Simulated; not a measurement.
# N_C in C (Fd-3m), charge 0, part 2 of 3

Wanted: the geometry of N_C at charge 0 in C (Fd-3m), and the states that it brings. We take a cell of 216 host atoms with 1 C taken out and 1 N put in.

Plane-wave PAW DFT, PBEsol and HSE06; relaxation and single points of a defect supercell.

So far: The starting structure; Relaxing the atoms, PBEsol.

## Step 3: Single point

Level of this step: plane-wave PAW DFT, PBEsol; single point of a supercell.

Defect states can disperse in a cell of this size, so the energy is taken again at a 2×2×2 shifted mesh, on the relaxed structure. This run also reports how far each state near the gap is spread, and the spin density at the nuclei.

The sampling is now a 2×2×2 shifted mesh.

File q0_M1.semi/input.yaml:

```yaml
crystal:
  checkpoint: "../q0_M1.relax.run"
  host: checkpoint
basis:
  ecutwfc: 420
  xc_grid: 2
hamiltonian:
  xc: pbesol
kpoints:
  mp_grid: { grid: [2, 2, 2], shift: [0.5, 0.5, 0.5] }
magnetization:
  spin_polarized: true
  initial_magnetization: 1
  spin_locking: { lock_magnetization: hard }
scf:
  occupations: { method: fixed }
  max_iter: 100
output:
  forces: true
  charged_corrections:
    epsilon: 5.87
    static_epsilon: 5.87
    defect_position: [0.416667, 0.416667, 0.416667]
  eigenvalues: true
  eigenstates: { localisation: true }
  populations: true
  efg: {}
  write_density: true
  write_potential: true
  volumetric_format: npy
checkpoint:
  read: "../q0_M1.relax.run"
  write: "../q0_M1.semi.run"
  compress: false
  write_wavefunctions: false
  write_every: 100000
```

On the command line:

```console
$ dft run input.yaml --threads 10 --pin off --max-ram 65945MiB --backend cuda --events-out ev --progress --plain --runs-dir out
```

Numbers of over 12 decimals in the logs are rounded to 6 here.

Log:

```text
[...]
crystal.checkpoint: the structure is that of <dir>, a `relax` run, at its step 7: its result, under pbesol at a charge of 0 e; 216 atoms read, 0 with a starting moment; crystal.structure_sha256 for this input is
[...]
GPU FFT provider: cuFFT
GPU libraries: cuBLAS 13.8.2, cuFFT 12.4.0, cuSOLVER 12.3.4
Crystal: 216 atoms, lattice volume = 1203.251 Å³
Basis set: ecut = 420 eV, 23583 PW (Γ), exchange–correlation on 144×144×144 points (8 copies of the dense FFT grid, shifted against one another)
Bands: 649, of which v1, the nominal top of the filled ones, is band 433 counted from 1 (432 counted from 0)
Symmetry: 1 space group operations
[...]
k-points: 4 of 8 (time reversal used)
[...]
Starting moments: Σ|m| = 1 μB on 216 of 216 sites; this step starts from the density that it was given
[...]
GPU buffer pool allocated for 373248 grid points (all kernels)
[...]
iter 1 solved again at ethr=1.63e-7 eV; its pass at ethr=3.10e-3 eV (dr2=1.41e-3 eV) is discarded
[...]
SCF iter   5: F=-53408.322448 eV  HF=-53408.322448 eV  |F-HF|=3.17e-8  |Δ(HF+E_count)|=   1.18e-7  Δρ=1.31e-6 (↑1.31e-6 ↓1.29e-6)  dr2=6.07e-8  dr2_m=7.13e-10  M=1.000 μB ∫|m|=1.118 μB  ethr=1.16e-11  ⟨swp⟩=22.9  Hψ=45928  notcnv=0
SCF 1 converged in 5 iterations: F = -53408.322448 eV  dr2 = 6.07e-8
[...]
SCF converged after 5 iterations
Magnetization: 1.0000 μB (433.0000 up, 432.0000 down)
Absolute magnetization: 1.1189 μB (∫|ρ↑−ρ↓|, with the PAW one-centre terms)
[...]
Per-site moments (μB) at R_I (Å): [(2.3387021105958027e-5, 0.632471), (3.562544285621895e-5, 0.633035), (-6.811122929493928e-6, 0.632630), [... 213 left out ...]
Free energy (F): -53408.322448 eV
[...]
Internal energy: -53408.322448 eV  (E = F + TS)
E sigma→0 (E₀):  -53408.322448 eV
Fermi energy:    16.188389 (↑ 16.188389, ↓ 13.330992) eV
[...]
--- Forces (eV/Å), atoms counted from 1 ---
  atom   1  C      0.00752827     0.00746037     0.00767982
  atom   2  C      0.00766916     0.00802136     0.00763119
  [... 13 atoms left out ...]
  atom  16  C     -0.01442226    -0.00998977    -0.00911691
  [... 22 atoms left out ...]
  atom  39  C     -0.01141489    -0.00680961    -0.00453487
  [... 38 atoms left out ...]
  atom  78  C     -0.01032354    -0.00862403    -0.01403837
  [... 26 atoms left out ...]
  atom 105  C      0.01920104     0.03362700     0.02048256
  atom 106  C      0.00530257    -0.00564432     0.01021355
  atom 107  C      0.03904895     0.05057222     0.04967250
  atom 108  C      0.01374885    -0.00499302     0.00543104
  atom 109  N     -0.03815622    -0.03053863    -0.03783782
  atom 110  C     -0.00610649    -0.00782154    -0.00884896
  [... 1 atom left out ...]
  atom 112  C     -0.00749320    -0.00824669    -0.00586384
  [... 104 atoms left out ...]
  max |Σ_I F_I| component: 3.10e-5 eV/Å
--- PAW observables at the nuclei: V_zz in 10²¹ V/m², potentials from the cell's mean, atoms counted from 1 ---
  [... 30 lines on atoms farther from the defect left out ...]
  atom  16  C  V_zz =    +0.347458   η = 0.4955   by run symmetry: allowed
            electrostatic potential = -419.210090 V   contact ρ = 859.137653 e/Å³   contact ρ_s (e/Å³): all electrons +0.011427, valence +0.011941
  [... 44 lines on atoms farther from the defect left out ...]
  atom  39  C  V_zz =    +0.347593   η = 0.4851   by run symmetry: allowed
[...]
atom  78  C  V_zz =    +0.348059   η = 0.4952   by run symmetry: allowed
[...]
atom 105  C  V_zz =    +2.270739   η = 0.0433   by run symmetry: allowed
[...]
atom 106  C  V_zz =    +2.255013   η = 0.0454   by run symmetry: allowed
[...]
atom 107  C  V_zz =    -1.405921   η = 0.0141   by run symmetry: allowed
[...]
atom 108  C  V_zz =    +2.253947   η = 0.0459   by run symmetry: allowed
[...]
atom 109  N  V_zz =   -10.455828   η = 0.0015   by run symmetry: allowed
[...]
atom 110  C  V_zz =    +0.347518   η = 0.4827   by run symmetry: allowed
[...]
atom 112  C  V_zz =    +0.347394   η = 0.4829   by run symmetry: allowed
[...]
--- Band table (eV; the first three rows and the last of 8) ---
[...]
[... further k-points left out ...]
--- Löwdin populations: 216 sites ---
  site symbol       q [e]    m [muB]
     0      C      3.9871     0.0000
     1      C      3.9869     0.0001
  [... 13 atoms left out ...]
    15      C      3.9888     0.0019
  [... 22 atoms left out ...]
    38      C      3.9889     0.0020
  [... 38 atoms left out ...]
    77      C      3.9888     0.0019
  [... 26 atoms left out ...]
   104      C      3.8988    -0.0042
   105      C      3.8988    -0.0042
   106      C      4.0640     0.5826
   107      C      3.8988    -0.0042
   108      N      5.0913     0.2038
   109      C      3.9888     0.0020
  [... 1 atom left out ...]
   111      C      3.9888     0.0020
  [... 104 atoms left out ...]
  spilling = 0.003272 (of n_electrons = 865.000000)
```

The job ended after 22 s (1 × NVIDIA H100 80GB HBM3 with 10 threads of AMD EPYC 7R13 (Zen 3), shared host; peak memory 4.4 GiB; 2.8 min of CPU time).

Under PBEsol at a 2×2×2 shifted mesh the largest force component on this structure is 0.05 eV/Å.

From eigenstates.tsv, first k-point; energies on the run's zero. The participation number counts the atoms that a state is spread over, of 216; bands count from 0.

| spin | band | energy (eV) | occupation | participation | largest share on | share |
| --- | --- | --- | --- | --- | --- | --- |
| down | 426 | 12.671 | 1.00 | 166.4 | C191 | 0.01 |
| down | 427 | 12.682 | 1.00 | 184.4 | C21 | 0.01 |
| down | 428 | 12.707 | 1.00 | 184.6 | C157 | 0.01 |
| down | 429 | 12.806 | 1.00 | 122.5 | N109 | 0.05 |
| down | 430 | 13.256 | 1.00 | 212.8 | C96 | 0.01 |
| down | 431 | 13.329 | 1.00 | 172.5 | N109 | 0.03 |
| down | 432 | 17.074 | 0.00 | 6.7 | C107 | 0.35 |
| down | 433 | 18.094 | 0.00 | 183.7 | N109 | 0.02 |
| down | 434 | 18.146 | 0.00 | 209.3 | C105 | 0.01 |
| down | 435 | 18.168 | 0.00 | 202.8 | C31 | 0.01 |
| down | 436 | 18.262 | 0.00 | 179.7 | C53 | 0.01 |
| up | 427 | 12.679 | 1.00 | 185.4 | C21 | 0.01 |
| up | 428 | 12.703 | 1.00 | 184.7 | C157 | 0.01 |
| up | 429 | 12.762 | 1.00 | 155.0 | N109 | 0.03 |
| up | 430 | 13.252 | 1.00 | 212.7 | C96 | 0.01 |
| up | 431 | 13.302 | 1.00 | 199.8 | N109 | 0.02 |
| up | 432 | 16.147 | 1.00 | 4.9 | C107 | 0.40 |
| up | 433 | 18.076 | 0.00 | 171.3 | N109 | 0.02 |
| up | 434 | 18.143 | 0.00 | 209.6 | C105 | 0.01 |
| up | 435 | 18.160 | 0.00 | 203.9 | C31 | 0.01 |
| up | 436 | 18.254 | 0.00 | 184.3 | C129 | 0.01 |
| up | 437 | 18.281 | 0.00 | 194.8 | C28 | 0.01 |

Under PBEsol at the first k-point of a 2×2×2 shifted mesh, the highest filled state is spin up, spread over 5 of 216 atoms, and the lowest empty one, 0.93 eV above it, is spin down, spread over 7 of 216 atoms.

Löwdin populations of the atoms near the centre, and their excess over far atoms of the same element, which can also hold differences between inequivalent host sites (the log counts sites from 0):

| atom | distance from the centre (Å) | electrons | excess |
| --- | --- | --- | --- |
| N109 | 0.23 | 5.091 | - |
| C106 | 1.53 | 3.899 | -0.088 |
| C105 | 1.54 | 3.899 | -0.088 |
| C108 | 1.54 | 3.899 | -0.088 |
| C107 | 1.78 | 4.064 | 0.077 |
| C39 | 2.48 | 3.989 | 0.002 |
| C110 | 2.48 | 3.989 | 0.002 |
| C16 | 2.48 | 3.989 | 0.002 |

The largest moments in the atoms' spheres: C107 0.27, N109 0.14, C154 0.01, C92 0.01, C185 0.01, C111 -0.01 μB.

Contact couplings A = (2/3) μ0 ge μB gN μN ρs / (2S h), for each element's most abundant magnetic isotope:

| atom | isotope | distance from the centre (Å) | contact spin density (e/Å³) | A (MHz) |
| --- | --- | --- | --- | --- |
| C107 | 13C | 1.78 | 0.928 | 154.6 |
| N109 | 14N | 0.23 | 1.75 | 83.6 |
| C154 | 13C | 3.90 | 0.188 | 31.4 |
| C92 | 13C | 3.90 | 0.188 | 31.3 |
| C185 | 13C | 3.89 | 0.185 | 30.8 |
| C88 | 13C | 2.53 | -0.102 | -17.0 |
| C86 | 13C | 2.53 | -0.102 | -17.0 |
| C111 | 13C | 2.53 | -0.101 | -16.9 |
| C157 | 13C | 5.03 | 0.0767 | 12.8 |
| C93 | 13C | 5.03 | 0.0767 | 12.8 |

Spin density in the ac plane at fractional y = 0.417, through the centre, with atoms of C and N within 0.45 Å of it.

Values in e/Å³, 13 rows by 16 columns, each cell a mean:
```
 0.00  0.00  0.00  0.00  0.00  0.00  0.00  0.00  0.00  0.00  0.00  0.00  0.00  0.00  0.00  0.00
 0.00  0.00  0.00  0.00  0.00  0.00  0.00  0.00  0.00  0.00  0.00  0.00  0.00  0.00  0.00  0.00
 0.00  0.00  0.00  0.00  0.00  0.00  0.00  0.00  0.00  0.00  0.00  0.00  0.00  0.00  0.00  0.00
 0.00  0.00  0.00  0.00  0.00  0.00  0.00  0.00  0.00  0.00  0.00  0.00  0.00  0.00  0.00  0.00
 0.00  0.00  0.00  0.00  0.00  0.00  0.00  0.00  0.00  0.00  0.01  0.00  0.00  0.00  0.00  0.00
 0.00  0.00  0.00  0.00  0.00  0.00  0.00  0.01  0.00 -0.01  0.00  0.00  0.00  0.00  0.00  0.00
 0.00  0.00  0.00  0.00  0.00  0.00  0.03  0.02  0.03  0.00  0.00  0.00  0.00  0.00  0.00  0.00
 0.00  0.00  0.00  0.00  0.00  0.01  0.21  0.13  0.00  0.00  0.00  0.00  0.00  0.00  0.00  0.00
 0.00  0.00  0.00  0.00  0.00  0.01  0.02  0.01  0.00  0.00  0.00  0.00  0.00  0.00  0.00  0.00
 0.00  0.00  0.00  0.00  0.00  0.00  0.00  0.00  0.00  0.00  0.00  0.00  0.00  0.00  0.00  0.00
 0.00  0.00  0.00  0.00  0.00  0.00  0.00  0.00  0.00  0.00  0.00  0.00  0.00  0.00  0.00  0.00
 0.00  0.00  0.00  0.00  0.00  0.00  0.00  0.00  0.00  0.00  0.00  0.00  0.00  0.00  0.00  0.00
 0.00  0.00  0.00  0.00  0.00  0.00  0.00  0.00  0.00  0.00  0.00  0.00  0.00  0.00  0.00  0.00
```
Columns run along a (10.6 Å), rows up along c (10.6 Å). Atoms in or near the plane, at fractional coordinates: C at (0.08, 0.08), C at (0.25, 0.25), C at (0.08, 0.42), C at (0.25, 0.58), C at (0.08, 0.75), C at (0.25, 0.92), C at (0.42, 0.08), C at (0.58, 0.25), N at (0.40, 0.40), C at (0.59, 0.58), C at (0.42, 0.75), C at (0.58, 0.92), C at (0.75, 0.08), C at (0.92, 0.25) and more.

Valence density in the ac plane at fractional y = 0.417, through the centre, with atoms of C and N within 0.45 Å of it. It is the smooth field of the valence electrons, not physical close to the nuclei.

Values in e/Å³, 13 rows by 16 columns, each cell a mean:
```
0.4 0.2 0.4 1.2 1.4 0.6 0.2 0.3 0.9 1.5 0.9 0.3 0.2 0.6 1.4 1.2
0.4 0.2 0.4 1.1 1.3 0.6 0.2 0.3 0.9 1.4 0.9 0.3 0.3 0.6 1.3 1.1
0.8 1.2 0.8 0.3 0.3 0.6 1.2 1.0 0.4 0.3 0.4 1.1 1.2 0.6 0.3 0.3
0.9 1.6 0.9 0.3 0.2 0.6 1.5 1.2 0.4 0.2 0.4 1.2 1.5 0.6 0.2 0.3
0.5 0.4 0.5 0.9 1.0 0.6 0.4 0.4 0.8 1.1 0.8 0.4 0.4 0.6 1.0 0.9
0.4 0.1 0.4 1.3 1.6 0.6 0.1 0.2 0.9 1.7 1.0 0.2 0.2 0.6 1.6 1.3
0.7 0.8 0.6 0.5 0.5 0.5 0.7 0.4 0.4 0.5 0.6 0.7 0.8 0.6 0.5 0.5
1.0 1.7 1.0 0.2 0.2 1.0 3.1 1.6 0.2 0.1 0.4 1.4 1.6 0.6 0.2 0.2
0.6 0.7 0.6 0.6 0.6 0.8 1.2 0.7 0.5 0.6 0.6 0.7 0.7 0.6 0.6 0.6
0.4 0.1 0.4 1.4 1.6 0.6 0.2 0.2 1.0 1.7 0.9 0.2 0.2 0.6 1.6 1.3
0.5 0.4 0.5 0.9 0.9 0.6 0.4 0.5 0.7 0.9 0.7 0.5 0.4 0.6 0.9 0.8
1.0 1.6 0.9 0.2 0.2 0.6 1.5 1.3 0.4 0.2 0.4 1.3 1.5 0.6 0.2 0.3
0.8 1.2 0.8 0.4 0.3 0.6 1.1 1.0 0.4 0.3 0.5 1.0 1.1 0.6 0.3 0.4
```
Columns run along a (10.6 Å), rows up along c (10.6 Å). Atoms in or near the plane, at fractional coordinates: C at (0.08, 0.08), C at (0.25, 0.25), C at (0.08, 0.42), C at (0.25, 0.58), C at (0.08, 0.75), C at (0.25, 0.92), C at (0.42, 0.08), C at (0.58, 0.25), N at (0.40, 0.40), C at (0.59, 0.58), C at (0.42, 0.75), C at (0.58, 0.92), C at (0.75, 0.08), C at (0.92, 0.25) and more.

Electrostatic potential energy in the ac plane at fractional y = 0.417, through the centre, with atoms of C and N within 0.45 Å of it. With pseudopotentials it is smooth inside the atoms' cores, unlike the true potential.

Ten even steps from '0' (-51 eV) to '9' (15 eV), each cell a mean:
```
999999756899999975689999997568
999998300699999830069999983006
999998512799999851279999985127
999999888999999988899999998889
975689999997568999999756899999
830069999983006999998400699999
851279999985127999999512799999
988899999998889999999888999999
999999766899999975689999997568
999998400699999840069999983006
999998512799999952279999985127
999999888999999998899999998889
975689999998799999999756899999
830169999973149999998300699999
851279999972038999998512799999
988899999987679999999888999999
999999766899999975689999997568
999998301799999830169999983006
999998412799999851379999985127
999999878999999988899999998889
975689999997568999999756899999
830169999983016999998300699999
851279999985127999998512799999
988899999998889999999888999999
```
Columns run along a (10.6 Å; values clipped at the 3rd and 97th percentile), rows up along c (10.6 Å). Atoms in or near the plane, at fractional coordinates: C at (0.08, 0.08), C at (0.25, 0.25), C at (0.08, 0.42), C at (0.25, 0.58), C at (0.08, 0.75), C at (0.25, 0.92), C at (0.42, 0.08), C at (0.58, 0.25), N at (0.40, 0.40), C at (0.59, 0.58), C at (0.42, 0.75), C at (0.58, 0.92), C at (0.75, 0.08), C at (0.92, 0.25) and more.

## Step 4: Relaxation, HSE06

A change of functional changes the forces, most of all where a carrier localises, so the structure is relaxed again under HSE06.

The sampling is now the zone centre alone.

File q0_M1.hrelax/input.yaml:

```yaml
crystal:
  checkpoint: "../q0_M1.relax.run"
  host: checkpoint
basis:
  ecutwfc: 420
  xc_grid: 2
hamiltonian:
  xc: hse06
kpoints:
  mp_grid: { grid: [1, 1, 1] }
magnetization:
  spin_polarized: true
  initial_magnetization: 1
  spin_locking: { lock_magnetization: hard }
scf:
  occupations: { method: fixed }
  max_iter: 100
output:
  forces: true
  charged_corrections:
    epsilon: 5.87
    static_epsilon: 5.87
    defect_position: [0.416667, 0.416667, 0.416667]
relax:
  f_tol: 0.02
  max_steps: 40
  escape_saddle: false
checkpoint:
  read: "../q0_M1.relax.run"
  write: "../q0_M1.hrelax.run"
  compress: false
  write_wavefunctions: true
  write_every: 100000
```

Log:

```text
[...]
Warning: checkpoint.read: hamiltonian.xc differs: saved pbesol, current hse06; the SCF iterates under this deck's functional from the saved state
[...]
exact exchange: scf.exx.singularity resolves to wigner_seitz, which cuts the screened interaction at the faces of the exchange supercell's Wigner-Seitz cell, so that each pair interacts once, at the shortest of its separations (the periodic images that this [...]
[...]
davidson cushion auto → on  (no smearing: the cushion is to keep the highest requested band from converging to the state above it; pin scf.eigensolver.cushion to override)
[...]
GPU FFT provider: cuFFT
GPU libraries: cuBLAS 13.8.2, cuFFT 12.4.0, cuSOLVER 12.3.4
Crystal: 216 atoms, lattice volume = 1203.251 Å³
Basis set: ecut = 420 eV, 23583 PW (Γ), exchange–correlation on 144×144×144 points (8 copies of the dense FFT grid, shifted against one another)
[...]
--- Relaxed structure (3 steps of the walk, 3 accepted, 0 SCFs on fresh bases) ---
  F+E_penalty+E_count = -54318.26752637 eV   max|allowed force component| = 1.424e-2 eV/Å
  atoms:
    - { symbol: C, position: [5.186997148756562e-5, 0.000124, -0.000310] }
    - { symbol: C, position: [-1.1052490667512158e-5, 0.166855, 0.166393] }
    [... 13 atoms left out ...]
    - { symbol: C, position: [0.251198, 0.251927, 0.416677] }
    [... 22 atoms left out ...]
    - { symbol: C, position: [0.251195, 0.416358, 0.581110] }
    [... 38 atoms left out ...]
    - { symbol: C, position: [0.417039, 0.251926, 0.250835] }
    [... 26 atoms left out ...]
    - { symbol: C, position: [0.331443, 0.337815, 0.331080] }
    - { symbol: C, position: [0.331448, 0.501953, 0.495208] }
    - { symbol: C, position: [0.513905, 0.319485, 0.513543] }
    - { symbol: C, position: [0.495570, 0.501953, 0.331085] }
    - { symbol: N, position: [0.404172, 0.429244, 0.403809] }
    - { symbol: C, position: [0.417037, 0.582204, 0.581112] }
    [... 1 atom left out ...]
    - { symbol: C, position: [0.581474, 0.582204, 0.416676] }
    [... 104 atoms left out ...]
[key lines of the parts left out:]
Magnetization: 1.0000 μB (433.0000 up, 432.0000 down)
Free energy (F): -54318.267526 eV
Fermi energy:    15.291182 (↑ 15.291182, ↓ 13.073817) eV
```

The job ended after 31 s (1 × NVIDIA H100 80GB HBM3 with 10 threads; peak memory 3.2 GiB; 97 s of CPU time).

Step by step:

| step | energy less that of the first step (eV) | largest force component (eV/Å) |
| --- | --- | --- |
| 1 | 0.0000 | 0.2058 |
| 2 | -0.0037 | 0.0698 |
| 3 | -0.0042 | 0.0142 |

The atoms that moved most (Å):

| atom | dx | dy | dz | length |
| --- | --- | --- | --- | --- |
| C107 | 0.008 | -0.006 | 0.009 | 0.013 |
| N109 | -0.005 | 0.003 | -0.005 | 0.008 |

The largest force component ends at 0.0142 eV/Å, within the tolerance of 0.02 eV/Å. The energy fell by 0.00 eV.

Neighbours of N109 at the end:

| atom | distance (Å) |
| --- | --- |
| C108 | 1.463 |
| C106 | 1.463 |
| C105 | 1.464 |
| C107 | 2.022 |
| C102 | 2.357 |
| C40 | 2.357 |
| C31 | 2.357 |
| C112 | 2.494 |
| C110 | 2.494 |
| C103 | 2.494 |
| C39 | 2.494 |
| C78 | 2.495 |
| C16 | 2.495 |

[end of part 2 of 3]

[Logs are printed without paths, hosts, clocks, repeated set-up lines and the standing remarks that a program may print on its own settings, such as how far it seeks lower states.]

[Hosts, paths, dates, database ids (printed as entryN), source tags and the programs' standing remarks are cut or masked in the printed files.]

[A defect's name tells the site on which it was built; relaxed atoms can leave that site.]

[For some hosts the program warned that the k-mesh of the response run may be too coarse for force constants and the static dielectric constant; such warnings are not shown here.]
